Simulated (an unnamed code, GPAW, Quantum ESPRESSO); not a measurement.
# Bands by layer and vacuum level of the (111) face of bcc Li (12-atom slab), part 2 of 3

Aim: the bands that angle-resolved photoemission would see on the (111) face of bcc Li (12-atom slab), and the vacuum level.

unnamed code, Quantum ESPRESSO 7.5 and GPAW 26.7.0; DFT, PBE, plane-wave PAW, default files, scalar-relativistic (the session's first sound run).

So far, work function, upper face (eV): step 3 (relaxation) 2.93.

### 4. Layer-resolved bands, DOS and potential

This is the main run. States are solved along the surface zone's path and weighed by where they lie along the normal, since photoemission sees the top layers.

Input file input.yaml:

```yaml
crystal:
  lattice:
    - [4.9628996544, 0.0, 0.0]
    - [2.4814498272, 4.2979971772, 0.0]
    - [0.0, 0.0, 24.1435241482]
  atoms:
    - { symbol: Li, position: [0.0, 0.0, 0.7272025909] }
    - { symbol: Li, position: [0.3333333333, 0.3333333333, 0.6807029064] }
    - { symbol: Li, position: [0.6666666667, 0.6666666667, 0.6499669002] }
    - { symbol: Li, position: [0.0, 0.0, 0.605477121] }
    - { symbol: Li, position: [0.3333333333, 0.3333333333, 0.562939091] }
    - { symbol: Li, position: [0.6666666667, 0.6666666667, 0.520979697] }
    - { symbol: Li, position: [0.0, 0.0, 0.479020303] }
    - { symbol: Li, position: [0.3333333333, 0.3333333333, 0.437060909] }
    - { symbol: Li, position: [0.6666666667, 0.6666666667, 0.394522879] }
    - { symbol: Li, position: [0.0, 0.0, 0.3500330998] }
    - { symbol: Li, position: [0.3333333333, 0.3333333333, 0.3192970936] }
    - { symbol: Li, position: [0.6666666667, 0.6666666667, 0.2727974091] }
kpoints:
  mp_grid: { grid: [12, 12, 1] }
scf:
  occupations: { method: fermi_dirac, width: 0.05 }
  n_extra_bands: 17
hamiltonian:
  xc: pbe
  pseudopotentials: { kind: paw }
output:
  forces: true
  write_potential: true
  volumetric_format: []
  efg: { contact_densities: true }
  dos:
    projected: true
    de: 0.05
    e_range: [-30, 12]
    method: { smearing: { sigma: 0.15, scheme: gaussian } }
  eigenstates:
    kpoints:
      - [-0.33333333, 0.33333333, 0.0]
      - [-0.375, 0.3125, 0.0]
      - [-0.41666667, 0.29166667, 0.0]
      - [-0.45833333, 0.27083333, 0.0]
      - [0.5, 0.25, 0.0]
      - [0.45833333, 0.22916667, 0.0]
      # [... 30 more points ...]
      - [-0.375, 0.25, 0.0]
      - [-0.35416667, 0.29166667, 0.0]
    e_range: [-8.0, 4.0]
    unfold:
      supercell_matrix: [[1, 0, 0], [0, 1, 0], [0, 0, 1]]
      layers:
        axis: 3
        edges: [0.107121, 0.372278, 0.400518, 0.599482, 0.627721, 0.892878]
```

Run with:

```
> dft run input.yaml --threads 4 --pin off --max-ram 12288MiB --backend cpu --events-out ev --progress --plain --runs-dir out
```

Run time: 8.2 s. Hardware: 4 threads of AMD EPYC 9R14 (Zen 4), shared host; peak memory 1.1 GiB.

Numbers from this step:

```yaml
free_energy: -2454.8254 eV
energy_at_zero_smearing: -2454.8014 eV
smearing_term_ts: 0.04798 eV
fermi_energy: -0.9394 eV
share_of_occupied_states_in_no_projected_shell: 0.0897 of the occupied states in the window
dos_at_the_fermi_level: 6.048 states/eV/cell
work_function_upper_face: 2.910 eV
work_function_lower_face: 2.910 eV
```

A(k,E), total over k along the path and E. Zero: Fermi level.

Ten even steps from '0' (0.02 eV⁻¹) to '9' (7.93 eV⁻¹), each cell a mean:
```
111222235566456555555544432111
111112333478997654333333321111
333333323335764333433222223333
111232233454345543233333322111
333222334531112444433222333333
433343455321112234443443333334
344445541100000113433344454333
444554211111111111233332234544
556422111100000111223333333455
653221111111111111112333344456
122211111111111111111234433221
000122111111111111122211000000
000001222221112222211000000000
000000001111211111000000000000
000000000000000000000000000000
000000000000000000000000000000
000000000000000000000000000000
000000000000000000000000000000
000000000000000000000000000000
000000000000000000000000000000
000000000000000000000000000000
000000000000000000000000000000
```
Columns: k along the path (Å⁻¹) from 0 to 2.00; rows upwards: E (eV) from -7.7 to 3.60.

A(k,E), top over k along the path and E. Zero: Fermi level.

Ten even steps from '_' (0.00 eV⁻¹) to '@' (2.09 eV⁻¹), each cell a mean:
```
::::::::::::::--====++**++****========++==++======--::::::::
......::::::------==**##@@%%****==----::----------::::......
++++++======----======++****==--========----------======++++
::::::--------====++++==----++++==------==========--::::::::
======--::------++==::......::--========----------==========
==----========++==--::::::::::::--==============------======
--==++====++++--........____......--==--==----====++====----
++====++++--::....::::::::::::::....::--------::::--==++++++
++++++--::..::......................::::::------------====++
====::::::..............................::------============
....::::......::....................::....::::--::::::......
______....::::........................::::....______________
____________....::::::::::::::::::::....____________________
__________________..............____________________________
____________________________________________________________
____________________________________________________________
____________________________________________________________
____________________________________________________________
____________________________________________________________
____________________________________________________________
____________________________________________________________
____________________________________________________________
```
Columns: k along the path (Å⁻¹) from 0 to 2.00; rows upwards: E (eV) from -7.7 to 3.60.

A(k,E), middle over k along the path and E. Zero: Fermi level.

Values in eV⁻¹, 12 rows by 16 columns, each cell a mean:
```
0.26 0.28 0.28 0.53 1.09 1.69 1.58 1.75 1.40 1.19 1.27 1.37 1.40 1.00 0.31 0.26
0.20 0.28 0.53 0.59 0.77 1.02 1.87 1.49 0.89 0.83 0.81 0.75 0.68 0.50 0.30 0.20
0.65 0.69 0.71 0.89 1.23 1.14 0.45 0.68 1.28 1.11 0.80 0.70 0.67 0.73 0.65 0.62
1.21 1.22 1.23 1.43 0.82 0.30 0.25 0.26 0.45 0.99 1.09 1.13 1.18 1.25 1.17 1.20
1.40 1.59 1.27 0.58 0.37 0.30 0.28 0.29 0.33 0.48 0.93 0.95 0.89 0.97 1.37 1.42
1.31 0.80 0.51 0.42 0.39 0.38 0.37 0.37 0.38 0.40 0.47 0.85 1.23 1.28 1.27 1.34
0.14 0.33 0.60 0.62 0.49 0.45 0.44 0.45 0.45 0.54 0.64 0.53 0.29 0.23 0.17 0.13
0.04 0.05 0.08 0.19 0.40 0.52 0.56 0.55 0.48 0.31 0.13 0.07 0.05 0.05 0.05 0.04
0.02 0.02 0.03 0.03 0.04 0.05 0.06 0.06 0.05 0.04 0.03 0.03 0.03 0.02 0.02 0.02
0.01 0.01 0.02 0.02 0.02 0.02 0.02 0.02 0.02 0.02 0.02 0.02 0.02 0.02 0.01 0.01
0.01 0.01 0.01 0.01 0.01 0.01 0.01 0.01 0.01 0.01 0.01 0.01 0.01 0.01 0.01 0.01
0.01 0.01 0.01 0.01 0.01 0.01 0.01 0.01 0.01 0.01 0.01 0.01 0.01 0.01 0.01 0.01
```
Columns: k along the path (Å⁻¹) from 0 to 2.00; rows upwards: E (eV) from -7.7 to 3.60.

Peaks of A(k,E) at the labelled points: for each region the eleven nearest the zero at most, each over 6 % of that point's highest, and the highest may be left out; weight and spread sum the levels within three half widths or 0.3 eV, so near peaks share levels. Peaks of the spectral function, the first 40 of 64 rows:

```csv
point,weight on,E (eV),A (1/eV),weight near the peak,rms spread of levels (eV)
K,total,-1.3,5.933,6,0.204
K,total,-0.92,6.107,6,0.204
K,total,-0.14,5.429,3,0.018
K,total,0.72,4.166,3,0.156
K,total,1.38,2.529,2,0.183
K,total,2.36,3.456,2,0
K,top,-1.26,1.073,1.358,0.191
K,top,-0.92,1.704,1.358,0.191
K,top,-0.14,1.527,0.847,0.017
K,top,0.74,1.121,0.874,0.164
K,top,1.02,1.039,1.216,0.285
K,top,1.38,0.857,0.722,0.183
K,top,2.38,1.5,0.89,0
K,middle,-1.3,2.992,2.347,0.181
K,middle,-0.12,2.169,1.233,0.018
K,middle,0.72,1.598,1.01,0.12
K,middle,2.36,0.263,0.115,0
Γ,total,-3.32,2.009,2,0.203
Γ,total,-2.96,2.078,2,0.203
Γ,total,-2.2,1.873,1,0
Γ,total,-1.26,1.834,1,0
Γ,total,-0.28,1.846,1,0
Γ,total,0.8,1.955,1,0
Γ,total,1.82,2.736,3,0.266
Γ,total,2.44,8.008,10,0.232
Γ,total,2.84,10.04,10,0.232
Γ,top,-2.94,0.585,0.443,0.186
Γ,top,-2.2,0.58,0.317,0
Γ,top,-1.26,0.529,0.288,0
Γ,top,-0.28,0.59,0.325,0
Γ,top,0.8,0.663,0.357,0
Γ,top,1.8,0.75,0.648,0.282
Γ,top,2.84,2.754,2.385,0.212
Γ,middle,-3.34,1.042,0.8,0.177
Γ,middle,-2.2,0.647,0.35,0
Γ,middle,-1.26,0.62,0.343,0
Γ,middle,-0.28,0.429,0.218,0
Γ,middle,0.8,0.524,0.258,0
Γ,middle,2.4,3.631,3.219,0.218
M,total,-1.78,4.012,4,0.202
```

The DOS has structure finer than the step of the table below, so its rows give means over 0.25 eV, whole bins alone (the curve runs from -5.22 to 4.08 eV). Peaks (eV: height): total 0.475: 7.28, 1.775: 6.04, 2.475: 7.28, 3.575: 10.2; Li 2s -1.725: 3.86, -0.125: 4.86, 2.475: 2.53, 3.475: 2.04; Li 2p* 0.875: 4.78, 1.775: 4.49, 2.475: 4.75.

* holds the states left over by the projection beside any projected weight of its own. Table of DOS by E, zero at the Fermi level; means over each step; values in states/eV/cell:

```csv
E (eV),total,Li 2s,Li 2p*
-4.00,0,0,0
-3.75,0.00151,0.00151,0
-3.50,0.181,0.180,4.1e-4
-3.25,0.887,0.884,0.00259
-3.00,1.59,1.58,0.00844
-2.75,2.23,2.21,0.0180
-2.50,2.39,2.36,0.0289
-2.25,2.75,2.70,0.0480
-2.00,3.37,3.29,0.0784
-1.75,3.71,3.59,0.120
-1.50,3.40,3.25,0.154
-1.25,4.36,4.10,0.257
-1.00,4.47,4.12,0.356
-0.75,4.91,4.38,0.526
-0.50,4.80,4.08,0.722
-0.25,5.80,4.59,1.21
0.00,6.23,4.46,1.77
0.25,6.87,3.96,2.91
0.50,7.08,3.26,3.82
0.75,6.82,2.45,4.36
1.00,6.18,2.06,4.12
1.25,5.70,1.96,3.74
1.50,5.04,1.55,3.49
1.75,5.70,1.51,4.19
2.00,4.49,1.28,3.22
2.25,4.97,1.67,3.31
2.50,6.54,2.14,4.40
2.75,4.61,0.900,3.71
3.00,4.74,0.936,3.81
3.25,5.58,1.32,4.27
3.50,9.29,1.94,7.35
3.75,9.24,1.54,7.70
```

This run's widths, added to any smearing of the DOS itself: Gaussian 0.35 eV, Lorentzian 0.2 eV. Table of intensity by binding energy, zero at the Fermi level; values in % of the maximum within 13 eV:

```csv
binding energy (eV),21.2 eV,100 eV,1486.7 eV,5950 eV
-1.25,1.88,1.87,1.87,1.87
-1.00,2.56,2.55,2.54,2.54
-0.75,3.81,3.79,3.77,3.76
-0.50,6.83,6.79,6.71,6.71
-0.25,19.1,19.0,18.6,18.6
0.00,57.5,57.0,56.0,56.0
0.25,92.2,91.6,90.4,90.3
0.50,98.3,98.0,97.4,97.4
0.75,99.9,99.8,99.8,99.8
1.00,97.8,98.1,98.2,98.2
1.25,92.4,92.5,93.2,93.3
1.50,84.1,84.0,85.2,85.3
1.75,80.7,80.5,82.0,82.1
2.00,75.3,75.1,76.7,76.8
2.25,65.5,65.0,66.9,67.0
2.50,56.6,55.9,58.0,58.1
2.75,49.1,48.3,50.4,50.5
3.00,36.9,36.0,38.0,38.1
3.25,22.6,21.8,23.3,23.4
3.50,10.3,9.92,10.6,10.6
3.75,4.17,4.06,4.28,4.30
4.00,2.33,2.28,2.38,2.39
4.25,1.63,1.61,1.66,1.67
4.50,1.25,1.23,1.27,1.27
4.75,1.00,0.990,1.02,1.02
5.00,0.828,0.819,0.841,0.843
```

Maxima picked by a test of local sharpness, so broad peaks and shoulders can be missing; peaks within 0.45 eV of a curve's cut are left out. Valence peaks, by row:

```csv
photon energy (eV),binding energy (eV),height (% of the maximum within 13 eV),main shell,its share (%)
21.2,0.75,100,Li 2s,98.01
100,0.8,100,Li 2s,99.49
1487,0.8,100,Li 2s,99.96
5950,0.8,100,Li 2s,99.99
```

The planar mean, electrostatic potential oscillates, so the rows of the table below give means over windows of 1 Å about each position, cut where the curve ends. Its maxima inside the range that stand out by 2 % of the span (Å: eV): 7.2: -0.296, 9.1: -0.234, 10.0: -0.269, 11.0: -0.364, 12.1: -0.375, 13.1: -0.364, 14.2: -0.269, 15.1: -0.234, 17.0: -0.296. Its minima: 6.7: -0.685, 8.0: -1.42, 9.5: -0.673, 10.6: -0.738, 11.6: -0.760, 12.5: -0.760, 13.6: -0.738, 14.6: -0.673, 16.1: -1.42, 17.4: -0.685.

From the Fermi level. The planar mean, electrostatic potential by z; means over each step:

z (Å), planar mean, electrostatic potential (eV) and a bar from the least value:
```
        0       2.91 ##############################
        1       2.91 ##############################
        2       2.91 ##############################
        3       2.90 ##############################
        4       2.85 ##############################
        5       2.54 ###########################
        6       0.97 ################
        7      -0.52 #####
        8      -1.25 
        9      -0.51 #####
       10      -0.46 ######
       11      -0.54 #####
       12      -0.55 #####
       13      -0.54 #####
       14      -0.47 ######
       15      -0.46 ######
       16      -1.24 
       17      -0.58 #####
       18       0.59 #############
       19       2.43 ###########################
       20       2.83 #############################
       21       2.90 ##############################
       22       2.91 ##############################
       23       2.91 ##############################
```

Table of broadened DOS, unweighted empty DOS by E, zero at the Fermi level; read off at these points:

```csv
E (eV),"broadened DOS, unweighted empty DOS (states/eV/cell)"
-0.93,4.9e-5
-0.72,0.00225
-0.53,0.0449
-0.33,0.410
-0.12,1.81
-0.03,2.97
0.07,4.24
0.38,6.64
0.57,6.89
0.78,6.70
0.97,6.27
1.18,5.79
1.38,5.47
1.57,5.34
1.77,5.24
1.98,4.96
2.17,5.05
2.48,5.69
2.67,5.29
2.88,4.90
3.08,5.25
3.27,6.51
3.48,8.16
```

The spectra weight each projected shell by its atomic cross section (Dirac–Hartree–Slater) and angular factor, for unpolarised light with the analyser at 54.7° from the beam. Broadening, on top of any smearing of the DOS itself: a Gaussian of 0.35 eV and a Lorentzian of 0.2 eV plus 0 times the binding energy (full widths), Fermi edge at 20 K. Each atom is damped by exp[−depth/(λ cos θ)], θ = 0° from the normal, λ from the universal curve. Curves are cut 10 eV under the photon energy, above any shell that the free atom's threshold puts out of reach, or at the lower edge of the window: 5.2 eV at 21.2 eV, 5.2 eV at 100 eV, 5.2 eV at 1486.7 eV and 5.2 eV at 5950 eV. A star in tables and legends marks shells that hold the states left over by the projection (9.0 % of the filled ones), a stand-in for orbitals that the files don't project on. Dipole terms alone, which is rough above 3 keV; no background, satellites or final-state effects.

How the area divides among the shells (%):

```csv
shell,21.2 eV,100 eV,1486.7 eV,5950 eV
Li 2s,98.4,99.6,100.0,100.0
Li 2p*,1.6,0.4,0.0,0.0
```

Regions along c: top from 15.2 to 21.6 Å, middle from 9.7 to 14.5 Å.

States with weight above 0.08 nearest the zero at K of the zone, within the window kept, -3.3 to 3.6 eV (levels that the program groups as degenerate share a row):

```csv
E (eV),"weight, total","weight, top","weight, middle"
-1.31,1.00,0.14,0.57
-1.31,2.00,0.30,1.14
-0.91,2.00,0.62,0.45
-0.90,1.00,0.29,0.19
-0.14,2.00,0.59,0.78
-0.10,1.00,0.25,0.45
0.72,2.00,0.49,0.85
1.05,1.00,0.38,0.16
1.41,1.00,0.34,0.19
2.37,2.00,0.89,0.12
```

States with weight above 0.08 nearest the zero at Γ of the zone, within the window kept, -3.3 to 3.6 eV (levels that the program groups as degenerate share a row):

```csv
E (eV),"weight, total","weight, top","weight, middle"
-2.19,1.00,0.32,0.35
-1.25,1.00,0.29,0.34
-0.28,1.00,0.33,0.22
0.81,1.00,0.36,0.26
1.78,1.00,0.31,0.18
2.34,2.00,0.33,1.08
2.45,2.00,0.31,1.09
2.78,2.00,0.66,0.42
2.81,1.00,0.31,0.17
2.88,1.00,0.13,0.09
```

States with weight above 0.08 nearest the zero at M of the zone, within the window kept, -3.3 to 3.6 eV (levels that the program groups as degenerate share a row):

```csv
E (eV),"weight, total","weight, top","weight, middle"
-1.41,1.00,0.32,0.22
-1.40,1.00,0.30,0.20
-0.65,1.00,0.32,0.34
-0.63,1.00,0.27,0.44
0.17,1.00,0.25,0.42
0.41,1.00,0.15,0.56
0.41,1.00,0.33,0.26
0.88,1.00,0.33,0.18
1.17,1.00,0.32,0.23
1.76,1.00,0.38,0.15
```

The largest force component on a free atom is 0.020 eV/Å, so the atoms are at rest for these settings too. At the Fermi level the DOS is 6.05 states/eV a cell.

### 5. Quantum ESPRESSO: self-consistent run

This step: DFT, PBE, plane waves, ultrasoft GBRV pseudopotentials, scalar-relativistic (Quantum ESPRESSO 7.5).

The main run's cell is run in Quantum ESPRESSO, with other potentials, to see which digits hang on the program.

Input file scf.in:

```
&control
  calculation = 'scf'
  prefix = 'pes'
  outdir = './tmp'
  pseudo_dir = './pp'
  tprnfor = .true.
/
&system
  ibrav = 0
  nat = 12
  ntyp = 1
  ecutwfc = 40.0
  ecutrho = 200.0
  occupations = 'smearing'
  nbnd = 35
  smearing = 'fd'
  degauss = 0.00367
/
&electrons
  conv_thr = 7.2e-08
  mixing_beta = 0.3
  electron_maxstep = 120
  mixing_mode = 'local-TF'
/
ATOMIC_SPECIES
Li 6.9400 li_pbe_v1.4.uspp.F.UPF
CELL_PARAMETERS angstrom
 4.962899654 0.000000000 0.000000000
 2.481449827 4.297997177 0.000000000
 0.000000000 0.000000000 24.143524148
ATOMIC_POSITIONS crystal
Li 0.000000000 -0.000000000 0.727202591
Li 0.333333333 0.333333333 0.680702906
Li 0.666666667 0.666666667 0.649966900
Li -0.000000000 0.000000000 0.605477121
Li 0.333333333 0.333333333 0.562939091
Li 0.666666667 0.666666667 0.520979697
Li 0.000000000 0.000000000 0.479020303
Li 0.333333333 0.333333333 0.437060909
Li 0.666666667 0.666666667 0.394522879
Li 0.000000000 -0.000000000 0.350033100
Li 0.333333333 0.333333333 0.319297094
Li 0.666666667 0.666666667 0.272797409
K_POINTS automatic
12 12 1 0 0 0
```

Run with:

```
> OMP_NUM_THREADS=1 mpirun -n 4 pw.x -nk 4 -in scf.in > scf.out
```

This step gave:

```yaml
free_energy: -2361.4106 eV
fermi_energy: -0.9780 eV
```

### 6. Quantum ESPRESSO: planar potential

pp.x writes the bare plus Hartree potential and average.x takes its planar mean, whose flat part in the vacuum is the vacuum level.

Input file pp.in:

```
&inputpp
  prefix = 'pes'
  outdir = './tmp'
  filplot = 'v.dat'
  plot_num = 11
/
```

Input file average.in:

```
1
v.dat
1.0
400
3
3.779
```

Run with:

```
> OMP_NUM_THREADS=1 pp.x -in pp.in > pp.out
> OMP_NUM_THREADS=1 average.x < average.in > average.out
```

Numbers from this step:

| Quantity | Value |
| --- | --- |
| work function, upper face | 2.909 eV |
| work function, lower face | 2.909 eV |

From the Fermi level. The planar mean, electrostatic potential by z:

```csv
z (Å),"planar mean, electrostatic potential (eV)"
0,2.91
1,2.91
2,2.91
3,2.90
4,2.85
5,2.58
6,1.20
7,-0.110
8,-0.830
9,0.00725
10,0.0137
11,-0.0738
12,-0.0889
13,-0.0825
14,-0.00949
15,0.00561
16,-0.831
17,-0.0971
18,0.783
19,2.49
20,2.84
21,2.90
22,2.91
23,2.91
24,2.91
```

### 7. Projected DOS and spectra

projwfc.x splits the states by atom and shell, which the spectra need, since each shell has its own cross section.

Input file projwfc.in:

```
&projwfc
  prefix = 'pes'
  outdir = './tmp'
  filpdos = 'pes'
  ngauss = 0
  degauss = 0.01102
  DeltaE = 0.05
  Emin = -30.98
  Emax = 11.02
/
```

Run with:

```
> OMP_NUM_THREADS=1 mpirun -n 4 projwfc.x -in projwfc.in > projwfc.out
```

This step gave:

* share of occupied states in no projected shell: 0.0017 of the occupied states in the window
* DOS at the Fermi level: 6.047 states/eV/cell

This run's widths, added to any smearing of the DOS itself: Gaussian 0.1 eV, Lorentzian 0.05 eV plus 0.03 an eV of depth. Table of intensity by binding energy, zero at the Fermi level; values in % of the maximum within 13 eV:

```csv
binding energy (eV),21.2 eV,100 eV,250 eV,1486.7 eV,9251.7 eV
-1.0,0.900,0.817,0.790,0.775,0.773
-0.5,1.92,1.68,1.60,1.56,1.56
0.0,51.4,40.6,37.1,35.2,35.0
0.5,89.3,75.7,71.3,68.8,68.4
1.0,96.4,88.8,85.0,82.7,82.4
1.5,84.2,80.7,79.2,78.4,78.3
2.0,95.7,97.7,97.4,97.1,97.1
2.5,82.2,86.4,88.3,89.3,89.5
3.0,66.3,72.1,75.5,77.4,77.8
3.5,14.0,15.3,16.2,16.8,16.9
4.0,2.09,2.21,2.30,2.35,2.35
4.5,1.01,1.06,1.09,1.11,1.11
5.0,0.627,0.650,0.665,0.673,0.674
```

Spectra as before, but with a recipe of its own (widths, and in some runs the light), which changes peak heights and what is resolved: Gaussian 0.1 eV, Lorentzian 0.05 eV plus 0.03 times the binding energy, linear light, analyser at 0°, emission 0° from the normal, Fermi edge at 300 K; some photon energies differ too.

(Part 2 of 3 ends here.)

[Logs are printed without paths, hosts, clocks, repeated set-up lines and the standing remarks that a program may print on its own settings, such as how far it seeks lower states.]

[Hosts, paths, dates, database ids (printed as entryN), source tags and the programs' standing remarks are cut or masked in the printed files.]

[Maps of the electrostatic potential energy from the unnamed code leave out the sawtooth potential of an applied field or a dipole correction, so their vacuum need not be flat; work functions include it.]
